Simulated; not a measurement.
# Charge state +1 of H_O in TiO2 (Pbcn), part 2 of 2

Aim: the structure, spin and electronic states of H_O in TiO2 (Pbcn) with charge +1. The model is a cell of 96 host atoms with 1 O taken out and 1 H put in.

Plane-wave PAW DFT, r2SCAN and PBEsol; relaxation and single points of a defect supercell at fixed charge in a uniform background.

So far. Step 3 (Single point): Under r2SCAN at the first k-point of a 2×2×2 shifted mesh, the highest filled state is spread over 16 of 96 atoms, and the lowest empty one, 3.19 eV above it, is spread over 30 of 96 atoms.

**3. Single point (continued)**

Valence density in the ac plane at fractional y = 0.559, through the centre, with atoms of Ti and O and H within 0.45 Å of it. It is the smooth field of the valence electrons, not physical close to the nuclei.

Ten even steps from '_' (0.0 e/Å³) to '@' (7.8 e/Å³), each cell a mean:
```
__________________....____________________......__
==..__________________..--::__________________..--
@@++__________________==@@##::________________::##
##--__________________--##++..________________..++
....____________________....____________________..
__..----..__________________::--::________________
__::##%%--________________..++%%++..______________
__..++**::________________..==**==..______________
____....____________________......________________
__________________________________________::--..__
__________________....__________________..**%%==..
__________________....__________________..==**--..
__________________________________________......__
==..__________________..::::__________________..--
@@==__________________--%%%%--________________::%%
##--__________________--%%##::________________..**
....____________________::::..__________________..
__..----..__________________::--::________________
__::##%%--________________..==%%**..______________
__..++**::__________________--**==..______________
____....______________________....________________
________________..--::..__________________::--..__
________________--%%##::________________..**@@++..
________________::****::________________..==##==..
```
Columns run along a (9.1 Å), rows up along c (9.8 Å). Atoms in or near the plane, at fractional coordinates: Ti at (0.00, 0.37), O at (0.11, 0.21), O at (0.39, 0.04), Ti at (0.00, 0.88), O at (0.11, 0.71), H at (0.39, 0.54), Ti at (0.51, 0.37), O at (0.62, 0.21), O at (0.89, 0.04), Ti at (0.50, 0.87), O at (0.61, 0.71), O at (0.88, 0.54).

**4. Single point on the relaxed structure, PBEsol**

PBEsol on the same structure is run to see how far the result rests on the functional, though not on the errors that semilocal functionals share; the sampling changes too, to one point at (¼, ¼, ¼), so differences hold both changes. This run also reports how far each state near the gap is spread.

The sampling is now one point at (¼, ¼, ¼).

The input, qp1.pbesol/input.yaml:

```yaml
crystal:
  checkpoint: "../qp1.relax.run"
  host: checkpoint
total_charge: 1
basis:
  ecutwfc: 420
  xc_grid: 2
hamiltonian:
  xc: pbesol
  pseudopotentials: { kind: paw, paw: { folder: soft_1 }, xc_functional: pbe }
kpoints:
  mp_grid: { grid: [1, 1, 1], shift: [0.25, 0.25, 0.25] }
scf:
  occupations: { method: fermi_dirac, width: 0.01 }
  max_iter: 80
output:
  forces: true
  eigenvalues: true
  charged_corrections:
    epsilon: [8.12, 6.56, 7.66]
    static_epsilon: [96.87, 32.6, 88.33]
    defect_position: [0.385565, 0.559081, 0.540417]
  eigenstates: { localisation: true }
  populations: true
  band_densities: [{ bands: [v1, v1] }, { bands: [c1, c1] }]
  write_density: true
  write_potential: true
  volumetric_format: npy
checkpoint:
  write: "../qp1.pbesol.run"
  compress: false
  write_wavefunctions: false
  write_every: 100000
```

Launch:

```bash
dft run input.yaml --threads 4 --pin off --max-ram 15073MiB --backend cpu --events-out ev --progress --plain --runs-dir out
```

It took 58 s on 4 threads of Arm Neoverse V2, shared host; peak memory 2.5 GiB.

Under PBEsol at one point at (¼, ¼, ¼) the largest force component on this structure is 0.09 eV/Å.

Under PBEsol at one point at (¼, ¼, ¼), the highest filled state is spread over 13 of 96 atoms, and the lowest empty one, 2.77 eV above it, is spread over 32 of 96 atoms.

Smooth density of the highest filled band in the ac plane at fractional y = 0.559, through the centre, with atoms of Ti and O and H within 0.45 Å of it.

Ten steps, logarithmic in the rise over the least value, from '0' (0.00 Å⁻³) to '9' (0.39 Å⁻³), each cell a mean:
```
0000000000000000000000000
0000000000001100000000000
0000000000001100000000000
0000000000000111100000000
0000000000000012321000000
0002100000001115642000000
0233210000001477852100000
0232100122101487432000000
0010001345431244100000000
0000002467763001000000231
0000013579974200000024442
0000002579975200000024321
0000001356764100000011100
0000000134442000000000000
0000000011212210000000000
0000000000001210000000000
0000000000000111100000000
0012200000000145310000000
0134300000000267531000000
0232100000000136631000000
0110000000000013321000000
0000000000210000100000110
0000000022320000000012331
0000000023110000000012210
```
Columns run along a (9.1 Å), rows up along c (9.8 Å). Atoms in or near the plane, at fractional coordinates: Ti at (0.00, 0.37), O at (0.11, 0.21), O at (0.39, 0.04), Ti at (0.00, 0.88), O at (0.11, 0.71), H at (0.39, 0.54), Ti at (0.51, 0.37), O at (0.62, 0.21), O at (0.89, 0.04), Ti at (0.50, 0.87), O at (0.61, 0.71), O at (0.88, 0.54).

From the caveats of place-levels on the r2SCAN run of this state at a 2×2×2 shifted mesh, each cut to its opening words:

- charge +1: it parts from the run at its places by a charge that spreads by about 3.6 Å along one vector (1.6 Å or more is wide), by its potential at epsilon [8.12, 6.56, [...]

**5. Outcome**

```json
{
 "charge": "+1",
 "total moment": "none, the run has no spin polarisation",
 "energy gained in the first finished relaxation of this state as set up": "2.59 eV, from the randomly displaced start",
 "largest displacement from the ideal sites (r2SCAN)": "0.21 Å",
 "neighbours of H47 (r2SCAN)": "Ti 2.04, Ti 2.09, Ti 2.17, O 2.53, O 2.61, O 2.72, O 2.75, O 2.76, O 2.76, O 2.77, O 2.78 Å",
 "move of H47 off its site": "0.03 Å",
 "highest filled state at the first k-point (r2SCAN, 2×2×2 shifted mesh)": "spread over 16 of 96 atoms",
 "lowest empty state at the first k-point (r2SCAN, 2×2×2 shifted mesh)": "3.19 eV above it, spread over 30 of 96 atoms",
 "highest filled state at the first k-point (PBEsol, one point at (¼, ¼, ¼))": "spread over 13 of 96 atoms",
 "lowest empty state at the first k-point (PBEsol, one point at (¼, ¼, ¼))": "2.77 eV above it, spread over 32 of 96 atoms"
}
```

**Reading.** At charge +1 the cell relaxes by 2.59 eV from its start (a figure that depends in part on that start) in its first finished relaxation; after the last one (r2SCAN) atoms stand up to 0.21 Å from the ideal sites; at the first k-point (r2SCAN, 2×2×2 shifted mesh) the highest filled state is spread over 16 of 96 atoms and the lowest empty one lies 3.19 eV above it. place-levels (r2SCAN) holds charge +1 at 0 μB, and puts (+2/+1) at 0.01 eV and (+1/0) at 3.05 eV (no change of the lowest state) above the valence top, with a gap of 3.05 eV. The energy fell by 2.590 eV from the randomly displaced start; against the sites as typed, Ti39 ends farthest off, by 0.21 Å, once the mean shift is taken out. Against a neutral run at the same places, place-levels reads the difference in charge as wide (3.59 Å where it is widest against the cell, wide from 1.57 Å); the carrier so read can be that of either run. Limits (r2SCAN results): r2SCAN makes the gap too small and tends to spread out bound carriers.

[Logs are printed without paths, hosts, clocks, repeated set-up lines and the standing remarks that a program may print on its own settings, such as how far it seeks lower states.]

[Hosts, paths, dates, database ids (printed as entryN), source tags and the programs' standing remarks are cut or masked in the printed files.]

[A defect's name tells the site on which it was built; relaxed atoms can leave that site.]

[For some hosts the program warned that the k-mesh of the response run may be too coarse for force constants and the static dielectric constant; such warnings are not shown here.]
